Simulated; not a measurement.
## Charge state 0 of Bi_F in KF (Fm-3m)

How does the lattice of KF (Fm-3m) respond to Bi_F at charge 0, and which states lie at the filling edge? The model is a cell of 54 host atoms with 1 F taken out and 1 Bi put in.

Calculated with an electronic-structure code; plane-wave PAW DFT, PBEsol; relaxation and single points of a defect supercell.

## Step 1: The starting structure

The cell holds 54 atoms: 27 K, 26 F and 1 Bi. Cell: a = 11.262 Å, b = 11.262 Å, c = 11.262 Å, α = 60.0°, β = 60.0°, γ = 60.0°. It derives from KF (space group Fm-3m). Nearest the centre at fractional (0.500, 0.500, 0.500): Bi28 at 0.00 Å, K29 at 2.65 Å, K35 at 2.65 Å, K51 at 2.65 Å, K47 at 2.65 Å, K45 at 2.65 Å, K33 at 2.65 Å, F12 at 3.75 Å.

The host's dielectric constants go in as inputs: 2.02 for the electrons alone, 6.21 with the ions, from a response run on this crystal (DFPT, PBEsol) at that run's own cell.

The cell's shortest repeat is 11.3 Å.

## Step 2: Relaxing the atoms, PBEsol

Each atom starts 0.05 Å or so off its site in a random direction: a symmetric start keeps its symmetry, and would miss off-centre moves and Jahn–Teller distortions. Forces are taken at one point at (¼, ¼, ¼).

A first try with fixed occupations did not converge (100 cycles in all, 53 s). This run has a Fermi–Dirac width of 0.01 eV.

The input, q0.relax_smeared/input.yaml:

```yaml
crystal:
  lattice:
    - [0.0, 7.9632402, 7.9632402]
    - [7.9632402, 0.0, 7.9632402]
    - [7.9632402, 7.9632402, 0.0]
  atoms:
    - { symbol: K, position: [0.0, 0.0, 0.0] }
    - { symbol: F, position: [0.16666667, 0.16666667, 0.16666667] }
    - { symbol: K, position: [0.0, 0.0, 0.33333333] }
    - { symbol: F, position: [0.16666667, 0.16666667, 0.5] }
    - { symbol: K, position: [0.0, 0.0, 0.66666667] }
    - { symbol: F, position: [0.16666667, 0.16666667, 0.83333333] }
    - { symbol: K, position: [0.0, 0.33333333, 0.0] }
    - { symbol: F, position: [0.16666667, 0.5, 0.16666667] }
    - { symbol: K, position: [0.0, 0.33333333, 0.33333333] }
    - { symbol: F, position: [0.16666667, 0.5, 0.5] }
    - { symbol: K, position: [0.0, 0.33333333, 0.66666667] }
    - { symbol: F, position: [0.16666667, 0.5, 0.83333333] }
    - { symbol: K, position: [0.0, 0.66666667, 0.0] }
    - { symbol: F, position: [0.16666667, 0.83333333, 0.16666667] }
    - { symbol: K, position: [0.0, 0.66666667, 0.33333333] }
    - { symbol: F, position: [0.16666667, 0.83333333, 0.5] }
    - { symbol: K, position: [0.0, 0.66666667, 0.66666667] }
    - { symbol: F, position: [0.16666667, 0.83333333, 0.83333333] }
    - { symbol: K, position: [0.33333333, 0.0, 0.0] }
    - { symbol: F, position: [0.5, 0.16666667, 0.16666667] }
    - { symbol: K, position: [0.33333333, 0.0, 0.33333333] }
    - { symbol: F, position: [0.5, 0.16666667, 0.5] }
    - { symbol: K, position: [0.33333333, 0.0, 0.66666667] }
    - { symbol: F, position: [0.5, 0.16666667, 0.83333333] }
    - { symbol: K, position: [0.33333333, 0.33333333, 0.0] }
    - { symbol: F, position: [0.5, 0.5, 0.16666667] }
    - { symbol: K, position: [0.33333333, 0.33333333, 0.33333333] }
    - { symbol: Bi, position: [0.5, 0.5, 0.5] }
    - { symbol: K, position: [0.33333333, 0.33333333, 0.66666667] }
    - { symbol: F, position: [0.5, 0.5, 0.83333333] }
    - { symbol: K, position: [0.33333333, 0.66666667, 0.0] }
    - { symbol: F, position: [0.5, 0.83333333, 0.16666667] }
    - { symbol: K, position: [0.33333333, 0.66666667, 0.33333333] }
    - { symbol: F, position: [0.5, 0.83333333, 0.5] }
    - { symbol: K, position: [0.33333333, 0.66666667, 0.66666667] }
    - { symbol: F, position: [0.5, 0.83333333, 0.83333333] }
    - { symbol: K, position: [0.66666667, 0.0, 0.0] }
    - { symbol: F, position: [0.83333333, 0.16666667, 0.16666667] }
    - { symbol: K, position: [0.66666667, 0.0, 0.33333333] }
    - { symbol: F, position: [0.83333333, 0.16666667, 0.5] }
    - { symbol: K, position: [0.66666667, 0.0, 0.66666667] }
    - { symbol: F, position: [0.83333333, 0.16666667, 0.83333333] }
    - { symbol: K, position: [0.66666667, 0.33333333, 0.0] }
    - { symbol: F, position: [0.83333333, 0.5, 0.16666667] }
    - { symbol: K, position: [0.66666667, 0.33333333, 0.33333333] }
    - { symbol: F, position: [0.83333333, 0.5, 0.5] }
    - { symbol: K, position: [0.66666667, 0.33333333, 0.66666667] }
    - { symbol: F, position: [0.83333333, 0.5, 0.83333333] }
    - { symbol: K, position: [0.66666667, 0.66666667, 0.0] }
    - { symbol: F, position: [0.83333333, 0.83333333, 0.16666667] }
    - { symbol: K, position: [0.66666667, 0.66666667, 0.33333333] }
    - { symbol: F, position: [0.83333333, 0.83333333, 0.5] }
    - { symbol: K, position: [0.66666667, 0.66666667, 0.66666667] }
    - { symbol: F, position: [0.83333333, 0.83333333, 0.83333333] }
  host:
    repeats: [3, 3, 3]
    atoms:
      - { symbol: K, position: [0.0, 0.0, 0.0] }
      - { symbol: F, position: [0.5, 0.5, 0.5] }
basis:
  ecutwfc: 420
  xc_grid: 2
hamiltonian:
  xc: pbesol
  pseudopotentials: { kind: paw, paw: { folder: soft_1 }, xc_functional: pbe }
kpoints:
  mp_grid: { grid: [1, 1, 1], shift: [0.25, 0.25, 0.25] }
scf:
  occupations: { method: fermi_dirac, width: 0.01 }
  max_iter: 100
output:
  forces: true
  charged_corrections:
    epsilon: 2.02
    static_epsilon: 6.21
    defect_position: [0.5, 0.5, 0.5]
relax:
  f_tol: 0.02
  max_steps: 80
  random_displacement: { amplitude: 0.05, seed: 1371 }
checkpoint:
  write: "../q0.relax_smeared.run"
  compress: false
  write_wavefunctions: true
  write_every: 100000
```

Command:

```sh
dft run input.yaml --threads 4 --pin off --max-ram 7536MiB --backend cpu --events-out ev --progress --plain --runs-dir out
```

Numbers of over 12 decimals in the logs are rounded to 6 here.

The log of the run:

```text
[... repeated set-up lines and file paths are left out, and long positions are rounded to six places ...]
Engine: dft, x86_64-unknown-linux-gnu
Pseudopotentials: kind: paw
Pseudopotential: K, paw, valence charge 9, recommended cutoff 420 eV (normal), soft_1/K.paw
Pseudopotential: F, paw, valence charge 7, recommended cutoff 420 eV (normal), soft_1/F.paw
Pseudopotential: Bi, paw, valence charge 15, recommended cutoff 420 eV (normal), soft_1/Bi.paw
Functional definition: PBEsol
  exchange = pbesol_x
  correlation = pbesol_c
Crystal: 54 atoms, lattice volume = 1009.949 Å³
Basis set: ecut = 420 eV, 19795 PW (Γ), exchange–correlation on 160×160×160 points (8 copies of the dense FFT grid, shifted against one another)
Bands: 274, of which v1, the nominal top of the filled ones, is band 220 counted from 1 (219 counted from 0)
Symmetry: 1 space group operations
k-points: 1
Non-local potential: K, projectors of the file, l = 0: 3, l = 1: 2, l = 2: 2
Non-local potential: F, projectors of the file, l = 0: 2, l = 1: 2, l = 2: 1
Non-local potential: Bi, projectors of the file, l = 0: 2, l = 1: 2, l = 2: 2, l = 3: 1
PAW form: soft (Blöchl's): semilocal exchange-correlation on the pseudo side does not see the compensation charge
PAW frozen core: K, regenerated for the run's functional, and the local potential with it (the file was generated under x = pbe(κ = 0.804, μ = 0.219515), c = pbe(β = 0.066725))
PAW frozen core: F, regenerated for the run's functional, and the local potential with it (the file was generated under x = pbe(κ = 0.804, μ = 0.219515), c = pbe(β = 0.066725))
PAW frozen core: Bi, regenerated for the run's functional, and the local potential with it (the file was generated under x = pbe(κ = 0.804, μ = 0.219515), c = pbe(β = 0.066725))
PAW one-centre angular grid: K, 110 points (default); XC on 64 Gauss nodes
PAW one-centre angular grid: F, 110 points (default); XC on 64 Gauss nodes
PAW one-centre angular grid: Bi, 590 points (default); XC on 64 Gauss nodes
Initial density: superposition of atomic densities (chi_scale 0.1, normalization cell, long waves kept (reshape's long-wave potential 0.62 eV rms))
Initial wavefunctions: pseudopotential atomic-orbital guess
Functional: x = pbesol(κ = 0.804, μ = 0.123457), c = pbesol(β = 0.046)
SCF iter   1: F=—  HF=-74170.623818 eV  |F-HF|=—  |Δ(HF+E_count)|=         —  Δρ=2.40e-1  dr2=6.07e2  ethr=3.10e-3  ⟨swp⟩=10.0  Hψ=1593  notcnv=0  defer=12
preconditioner: auto → Resta (q_TF=auto, 2.375 Å⁻¹)  ε∞=3.5  [insulator: Δε(μ)=0.041 eV  Ē_g=14.318 eV  σ=0.010 eV  W_gap=0.78  n_scr=258 (ndim 8)  ℏωp=22.7 eV  f_vac=0.000  D(μ)=39.82/eV (n_scr^D=330)  ε∞_Penn≈3.5]
SCF iter   2: F=—  HF=-74055.525077 eV  |F-HF|=—  |Δ(HF+E_count)|=    1.15e2  Δρ=3.85e-2  dr2=2.45e1  ethr=3.10e-3  ⟨swp⟩=4.0  Hψ=633  notcnv=0  defer=48
SCF iter   3: F=—  HF=-74050.200369 eV  |F-HF|=—  |Δ(HF+E_count)|=    5.32e0  Δρ=1.91e-2  dr2=5.72e0  ethr=3.10e-3  ⟨swp⟩=3.0  Hψ=542  notcnv=0  defer=48
SCF iter   4: F=—  HF=-74049.595953 eV  |F-HF|=—  |Δ(HF+E_count)|=   6.04e-1  Δρ=1.39e-2  dr2=3.05e0  ethr=1.30e-3  ⟨swp⟩=2.0  Hψ=515  notcnv=0  defer=48
SCF iter   5: F=—  HF=-74049.173403 eV  |F-HF|=—  |Δ(HF+E_count)|=   4.23e-1  Δρ=1.17e-2  dr2=2.00e0  ethr=6.94e-4  ⟨swp⟩=2.0  Hψ=403  notcnv=0  defer=48
SCF iter   6: F=—  HF=-74049.078894 eV  |F-HF|=—  |Δ(HF+E_count)|=   9.45e-2  Δρ=9.25e-3  dr2=1.36e0  ethr=4.55e-4  ⟨swp⟩=3.0  Hψ=316  notcnv=0  defer=48
SCF iter   7: F=—  HF=-74049.187999 eV  |F-HF|=—  |Δ(HF+E_count)|=   1.09e-1  Δρ=1.00e-2  dr2=1.60e0  ethr=3.09e-4  ⟨swp⟩=2.0  Hψ=403  notcnv=0  defer=48
SCF iter   8: F=—  HF=-74049.088889 eV  |F-HF|=—  |Δ(HF+E_count)|=   9.91e-2  Δρ=9.05e-3  dr2=1.33e0  ethr=3.09e-4  ⟨swp⟩=1.0  Hψ=226  notcnv=0  defer=48
SCF iter   9: F=—  HF=-74049.037369 eV  |F-HF|=—  |Δ(HF+E_count)|=   5.15e-2  Δρ=8.02e-3  dr2=1.08e0  ethr=3.03e-4  ⟨swp⟩=3.0  Hψ=316  notcnv=0  defer=48
SCF iter  10: F=—  HF=-74048.996810 eV  |F-HF|=—  |Δ(HF+E_count)|=   4.06e-2  Δρ=3.66e-3  dr2=2.19e-1  ethr=2.46e-4  ⟨swp⟩=1.0  Hψ=226  notcnv=0  defer=48
SCF iter  11: F=—  HF=-74049.012117 eV  |F-HF|=—  |Δ(HF+E_count)|=   1.53e-2  Δρ=6.93e-3  dr2=8.06e-1  ethr=4.98e-5  ⟨swp⟩=3.0  Hψ=235  notcnv=0  defer=48  recentre
SCF iter  12: F=—  HF=-74048.984233 eV  |F-HF|=—  |Δ(HF+E_count)|=   2.79e-2  Δρ=2.32e-3  dr2=9.09e-2  ethr=4.98e-5  ⟨swp⟩=2.0  Hψ=319  notcnv=0  defer=48
SCF iter  13: F=—  HF=-74048.988011 eV  |F-HF|=—  |Δ(HF+E_count)|=   3.78e-3  Δρ=3.99e-3  dr2=2.67e-1  ethr=2.07e-5  ⟨swp⟩=3.0  Hψ=233  notcnv=0  defer=48  recentre
SCF iter  14: F=—  HF=-74048.981908 eV  |F-HF|=—  |Δ(HF+E_count)|=   6.10e-3  Δρ=9.07e-4  dr2=1.35e-2  ethr=2.07e-5  ⟨swp⟩=1.0  Hψ=226  notcnv=0  defer=48
SCF iter  15: F=—  HF=-74048.981657 eV  |F-HF|=—  |Δ(HF+E_count)|=   2.51e-4  Δρ=2.78e-4  dr2=1.30e-3  ethr=3.07e-6  ⟨swp⟩=2.0  Hψ=227  notcnv=0  defer=48
SCF iter  16: F=—  HF=-74048.983223 eV  |F-HF|=—  |Δ(HF+E_count)|=   1.57e-3  Δρ=4.66e-4  dr2=3.60e-3  ethr=2.95e-7  ⟨swp⟩=1.0  Hψ=226  notcnv=0  defer=48
SCF iter  17: F=—  HF=-74048.983183 eV  |F-HF|=—  |Δ(HF+E_count)|=   3.99e-5  Δρ=3.10e-4  dr2=1.57e-3  ethr=2.95e-7  ⟨swp⟩=1.0  Hψ=226  notcnv=0  defer=48
SCF iter  18: F=—  HF=-74048.983149 eV  |F-HF|=—  |Δ(HF+E_count)|=   3.47e-5  Δρ=1.08e-4  dr2=1.92e-4  ethr=2.95e-7  ⟨swp⟩=1.0  Hψ=226  notcnv=0  defer=48
SCF iter  19: F=-74048.983140 eV  HF=-74048.983144 eV  |F-HF|=3.82e-6  |Δ(HF+E_count)|=   4.53e-6  Δρ=1.92e-5  dr2=6.20e-6  ethr=2.27e-9  ⟨swp⟩=3.0  Hψ=779  notcnv=0
SCF 1 converged in 19 iterations: F = -74048.983140 eV  dr2 = 6.20e-6
  greatest PAW one-centre occupation: 0.988 electrons in one spin orbital (limit 2), on the Bi atom at site 27 (counted from 0), in its partial waves of l = 2
relax step   1: F+E_penalty+E_count = -74048.98314022 eV  Δ(F+E_penalty+E_count) = +0.000e0 eV  max|allowed force component| = 3.801e0 eV/Å  Δτ_max = 0.0000 Å  (19 SCF iters, dr2 threshold 1.00e-5 eV, accepted)
[... the SCF cycles and remarks between the steps are left out from here to the last step ...]
relax step   2: F+E_penalty+E_count = -74051.64341026 eV  Δ(F+E_penalty+E_count) = -2.660e0 eV  max|allowed force component| = 1.415e0 eV/Å  Δτ_max = 0.1950 Å  (24 SCF iters, dr2 threshold 1.00e-4 eV, accepted)
relax step   3: F+E_penalty+E_count = -74052.71140056 eV  Δ(F+E_penalty+E_count) = -1.068e0 eV  max|allowed force component| = 2.151e-1 eV/Å  Δτ_max = 0.1981 Å  (33 SCF iters, dr2 threshold 1.00e-4 eV, accepted)
[...]
SCF iter  21: F=—  HF=-74052.740734 eV  |F-HF|=—  |Δ(HF+E_count)|=   9.21e-9  Δρ=1.54e-5  dr2=5.71e-6  ethr=1.47e-9  ⟨swp⟩=1.0  Hψ=228  notcnv=0  defer=46
SCF iter  22: F=—  HF=-74052.740734 eV  |F-HF|=—  |Δ(HF+E_count)|=   7.77e-8  Δρ=1.42e-5  dr2=4.87e-6  ethr=1.30e-9  ⟨swp⟩=1.0  Hψ=228  notcnv=0  defer=46
SCF iter  23: F=—  HF=-74052.740734 eV  |F-HF|=—  |Δ(HF+E_count)|=   1.76e-7  Δρ=1.61e-5  dr2=6.02e-6  ethr=1.11e-9  ⟨swp⟩=1.0  Hψ=228  notcnv=0  defer=46
SCF iter  24: F=—  HF=-74052.740733 eV  |F-HF|=—  |Δ(HF+E_count)|=   3.07e-7  Δρ=2.42e-5  dr2=1.18e-5  ethr=1.11e-9  ⟨swp⟩=2.0  Hψ=231  notcnv=0  defer=46
SCF iter  25: F=—  HF=-74052.740733 eV  |F-HF|=—  |Δ(HF+E_count)|=   2.69e-8  Δρ=1.55e-5  dr2=4.84e-6  ethr=1.11e-9  ⟨swp⟩=1.0  Hψ=228  notcnv=0  defer=46
SCF iter  26: F=—  HF=-74052.740733 eV  |F-HF|=—  |Δ(HF+E_count)|=   2.97e-7  Δρ=1.25e-5  dr2=3.46e-6  ethr=1.10e-9  ⟨swp⟩=2.0  Hψ=231  notcnv=0  defer=46
SCF iter  27: F=—  HF=-74052.740733 eV  |F-HF|=—  |Δ(HF+E_count)|=   9.18e-8  Δρ=1.22e-5  dr2=3.06e-6  ethr=7.87e-10  ⟨swp⟩=1.0  Hψ=228  notcnv=0  defer=46
SCF iter  28: F=—  HF=-74052.740733 eV  |F-HF|=—  |Δ(HF+E_count)|=   2.53e-7  Δρ=1.18e-5  dr2=2.56e-6  ethr=6.96e-10  ⟨swp⟩=2.0  Hψ=231  notcnv=0  defer=46
[...]
SCF iter  32: F=—  HF=-74052.740733 eV  |F-HF|=—  |Δ(HF+E_count)|=   2.62e-7  Δρ=2.06e-5  dr2=7.46e-6  ethr=3.10e-10  ⟨swp⟩=2.0  Hψ=310  notcnv=0  defer=46  recentre
[...]
SCF iter  34: F=—  HF=-74052.740733 eV  |F-HF|=—  |Δ(HF+E_count)|=   9.26e-8  Δρ=1.33e-5  dr2=2.96e-6  ethr=2.26e-10  ⟨swp⟩=2.0  Hψ=231  notcnv=0  defer=46  recentre
[...]
SCF iter  37: F=—  HF=-74052.740733 eV  |F-HF|=—  |Δ(HF+E_count)|=   2.01e-8  Δρ=7.11e-6  dr2=6.78e-7  ethr=2.26e-10  ⟨swp⟩=1.0  Hψ=228  notcnv=0  defer=46
SCF iter  38: F=—  HF=-74052.740733 eV  |F-HF|=—  |Δ(HF+E_count)|=   4.25e-8  Δρ=7.04e-6  dr2=6.04e-7  ethr=1.54e-10  ⟨swp⟩=1.0  Hψ=228  notcnv=0  defer=46
SCF iter  39: F=—  HF=-74052.740733 eV  |F-HF|=—  |Δ(HF+E_count)|=   1.06e-7  Δρ=1.17e-5  dr2=2.43e-6  ethr=1.37e-10  ⟨swp⟩=2.0  Hψ=310  notcnv=0  defer=46  recentre
SCF iter  40: F=—  HF=-74052.740733 eV  |F-HF|=—  |Δ(HF+E_count)|=   1.96e-8  Δρ=5.97e-6  dr2=5.28e-7  ethr=1.37e-10  ⟨swp⟩=2.0  Hψ=310  notcnv=0  defer=46
SCF iter  41: F=—  HF=-74052.740733 eV  |F-HF|=—  |Δ(HF+E_count)|=   1.86e-8  Δρ=5.54e-6  dr2=4.62e-7  ethr=1.20e-10  ⟨swp⟩=2.0  Hψ=229  notcnv=0  defer=46
SCF iter  42: F=—  HF=-74052.740733 eV  |F-HF|=—  |Δ(HF+E_count)|=   3.02e-8  Δρ=4.45e-6  dr2=3.17e-7  ethr=1.05e-10  ⟨swp⟩=2.0  Hψ=310  notcnv=0  defer=46
SCF iter  43: F=—  HF=-74052.740733 eV  |F-HF|=—  |Δ(HF+E_count)|=   2.13e-8  Δρ=4.08e-6  dr2=2.59e-7  ethr=7.21e-11  ⟨swp⟩=1.0  Hψ=228  notcnv=0  defer=46
SCF iter  44: F=—  HF=-74052.740733 eV  |F-HF|=—  |Δ(HF+E_count)|=   2.02e-8  Δρ=3.90e-6  dr2=2.56e-7  ethr=5.89e-11  ⟨swp⟩=1.0  Hψ=228  notcnv=0  defer=46
SCF iter  45: F=—  HF=-74052.740733 eV  |F-HF|=—  |Δ(HF+E_count)|=   3.35e-8  Δρ=7.52e-6  dr2=1.06e-6  ethr=5.81e-11  ⟨swp⟩=2.0  Hψ=231  notcnv=0  defer=46  recentre
SCF iter  46: F=—  HF=-74052.740733 eV  |F-HF|=—  |Δ(HF+E_count)|=   1.95e-8  Δρ=3.77e-6  dr2=2.01e-7  ethr=5.81e-11  ⟨swp⟩=2.0  Hψ=231  notcnv=0  defer=46
SCF iter  47: F=—  HF=-74052.740733 eV  |F-HF|=—  |Δ(HF+E_count)|=   2.90e-9  Δρ=2.92e-6  dr2=1.42e-7  ethr=4.57e-11  ⟨swp⟩=2.0  Hψ=310  notcnv=0  defer=46
SCF iter  48: F=—  HF=-74052.740733 eV  |F-HF|=—  |Δ(HF+E_count)|=   6.07e-9  Δρ=3.09e-6  dr2=1.89e-7  ethr=3.23e-11  ⟨swp⟩=1.0  Hψ=228  notcnv=0  defer=46
SCF iter  49: F=—  HF=-74052.740733 eV  |F-HF|=—  |Δ(HF+E_count)|=   3.38e-9  Δρ=2.37e-6  dr2=1.06e-7  ethr=3.23e-11  ⟨swp⟩=1.0  Hψ=228  notcnv=0  defer=46
SCF iter  50: F=—  HF=-74052.740733 eV  |F-HF|=—  |Δ(HF+E_count)|=   1.39e-8  Δρ=3.72e-6  dr2=2.90e-7  ethr=2.27e-11  ⟨swp⟩=3.0  Hψ=667  notcnv=0  recentre
SCF iter  51: F=—  HF=-74052.740733 eV  |F-HF|=—  |Δ(HF+E_count)|=   1.59e-9  Δρ=2.18e-6  dr2=1.05e-7  ethr=2.41e-11  ⟨swp⟩=1.0  Hψ=228  notcnv=0  defer=46
SCF iter  52: F=-74052.740733 eV  HF=-74052.740733 eV  |F-HF|=3.41e-8  |Δ(HF+E_count)|=   3.00e-9  Δρ=1.97e-6  dr2=8.42e-8  ethr=2.27e-11  ⟨swp⟩=3.0  Hψ=580  notcnv=0
SCF 5 converged in 52 iterations: F = -74052.740733 eV  dr2 = 8.42e-8
relax step   5: F+E_penalty+E_count = -74052.74073288 eV  Δ(F+E_penalty+E_count) = -4.088e-4 eV  max|allowed force component| = 2.259e-3 eV/Å  Δτ_max = 0.0077 Å  (52 SCF iters, accepted)
NSCF: frozen V_eff on 1 k-points
the band table was solved once a step of the walk had ended and its energy, with any forces and stress, was formed, with the checks that follow a solve (1070 applications of the Hamiltonian). They found nothing against the state; [...]
SCF converged after 52 iterations
Free energy (F): -74052.740733 eV
Harris-Foulkes:  -74052.740733 eV  (|F-HF|=3.41e-8)
Internal energy: -74052.702556 eV  (E = F + TS)
E sigma→0 (E₀):  -74052.721644 eV
Entropy (-TS):   -0.038177 eV (-0.707 meV/atom)
Fermi energy:    5.387719 eV
--- Per-component energies (eV) ---
  E_band       = -3301.392068
  E_kinetic    = 12309.505654
  E_local      = -30300.955340  (includes V_loc(G=0)·N_el)
  E_nonlocal   = 3049.133585
  E_hartree    = 10890.408196
  E_xc         = -5768.229844
  E_vxc        = -7154.545595  (∫ρ·V_xc dr)
  E_paw        = -36230.531200  (= ΣΔE_a)
  E_vpaw       = -2985.364790  (= ΣTr[D̂ρ^β])
  E_aug_tail   = 0.018262  (compensation charges beyond the density's cutoff)
  E_ewald      = -28006.158074
  E_core_change = 4.106206  (= ΣΔE_core)
  E_smearing   = -0.038177  (= −TS)
  E_closure    = 0.000000  (closes the sum)
  Σ components = -74052.740733   (vs F -74052.740733, Δ=0.00e0)
--- Forces (eV/Å), atoms counted from 1 ---
  atom   1  K     -0.00011980    -0.00019828    -0.00015836
  atom   2  F      0.00007167     0.00036075     0.00037088
  [... 9 atoms left out ...]
  atom  12  F     -0.00122669    -0.00059511     0.00082933
  [... 15 atoms left out ...]
  atom  28  Bi     0.00044249     0.00168761     0.00009793
  atom  29  K     -0.00091821    -0.00070950    -0.00105232
  atom  30  F     -0.00050788    -0.00132190     0.00089930
  [... 1 atom left out ...]
  atom  32  F     -0.00022066     0.00134786    -0.00174987
  atom  33  K     -0.00064840    -0.00121314    -0.00067227
  [... 1 atom left out ...]
  atom  35  K      0.00164261     0.00050343     0.00105686
  [... 9 atoms left out ...]
  atom  45  K     -0.00053739    -0.00078552    -0.00166531
  [... 1 atom left out ...]
  atom  47  K      0.00085688     0.00122223     0.00031640
  [... 3 atoms left out ...]
  atom  51  K      0.00084495     0.00048771     0.00139880
  [... 3 atoms left out ...]
  max |Σ_I F_I| component: 1.14e-4 eV/Å
--- Band table (eV) ---
  k-point 0: bands = ["-24.1034", "-24.0705", "-24.0619", "-24.0617", [... 266 left out ...] "12.3253", "12.4606", "12.5674", "12.5677"]
--- Relaxed structure (5 steps of the walk, 5 accepted, 0 SCFs on fresh bases) ---
  F+E_penalty+E_count = -74052.74073288 eV   max|allowed force component| = 2.259e-3 eV/Å
  atoms:
    - { symbol: K, position: [-0.000595, -0.000803, 0.000659] }
    - { symbol: F, position: [0.165418, 0.165196, 0.166777] }
    [... 9 atoms left out ...]
    - { symbol: F, position: [0.159932, 0.499144, 0.840335] }
    [... 15 atoms left out ...]
    - { symbol: Bi, position: [0.499358, 0.499200, 0.500553] }
    - { symbol: K, position: [0.307684, 0.307418, 0.692585] }
    - { symbol: F, position: [0.499397, 0.499090, 0.840536] }
    [... 1 atom left out ...]
    - { symbol: F, position: [0.499389, 0.838804, 0.161217] }
    - { symbol: K, position: [0.307579, 0.691063, 0.308941] }
    [... 1 atom left out ...]
    - { symbol: K, position: [0.307802, 0.690810, 0.692489] }
    [... 9 atoms left out ...]
    - { symbol: K, position: [0.691367, 0.307420, 0.308898] }
    [... 1 atom left out ...]
    - { symbol: K, position: [0.691125, 0.307581, 0.692371] }
    [... 3 atoms left out ...]
    - { symbol: K, position: [0.691154, 0.690916, 0.309136] }
    [... 3 atoms left out ...]
```

Elapsed: 2.3 min, on 4 threads of Intel Xeon Platinum 8488C (Sapphire Rapids), shared host; peak memory 1.9 GiB; 8.4 min of CPU time.

Step by step:

| step | energy less that of the first step (eV) | largest force component (eV/Å) |
| --- | --- | --- |
| 1 | 0.0000 | 3.8014 |
| 2 | -2.6603 | 1.4148 |
| 3 | -3.7283 | 0.2151 |
| 4 | -3.7572 | 0.0232 |
| 5 | -3.7576 | 0.0023 |

The atoms that moved most (Å, from the sites as typed, ahead of the random displacement, the mean shift of all atoms taken out):

| atom | dx | dy | dz | length |
| --- | --- | --- | --- | --- |
| K33 | 0.000 | -0.401 | 0.000 | 0.401 |
| K45 | -0.400 | 0.001 | 0.001 | 0.400 |
| K29 | 0.000 | 0.001 | -0.400 | 0.400 |
| K51 | 0.001 | 0.001 | 0.399 | 0.399 |
| K35 | 0.398 | 0.001 | 0.000 | 0.398 |
| K47 | 0.000 | 0.398 | 0.001 | 0.398 |
| F14 | 0.000 | -0.145 | 0.000 | 0.145 |
| F38 | -0.144 | 0.000 | 0.000 | 0.144 |

The largest force component ends at 0.0023 eV/Å, within the tolerance of 0.02 eV/Å. The energy fell by 3.76 eV, counted from the randomly displaced start.

Neighbours of Bi28 at the end:

| atom | distance (Å) |
| --- | --- |
| K33 | 3.053 |
| K45 | 3.053 |
| K29 | 3.054 |
| K51 | 3.054 |
| K35 | 3.054 |
| K47 | 3.055 |
| F32 | 3.823 |
| F44 | 3.824 |
| F16 | 3.824 |
| F26 | 3.824 |
| F12 | 3.825 |
| F40 | 3.825 |
| F10 | 3.825 |
| F24 | 3.825 |
| F22 | 3.825 |
| F34 | 3.828 |

(Part 1 of 2 ends here.)

[Logs are printed without paths, hosts, clocks, repeated set-up lines and the standing remarks that a program may print on its own settings, such as how far it seeks lower states.]

[Hosts, paths, dates, database ids (printed as entryN), source tags and the programs' standing remarks are cut or masked in the printed files.]

[A defect's name tells the site on which it was built; relaxed atoms can leave that site.]

[For some hosts the program warned that the k-mesh of the response run may be too coarse for force constants and the static dielectric constant; such warnings are not shown here.]
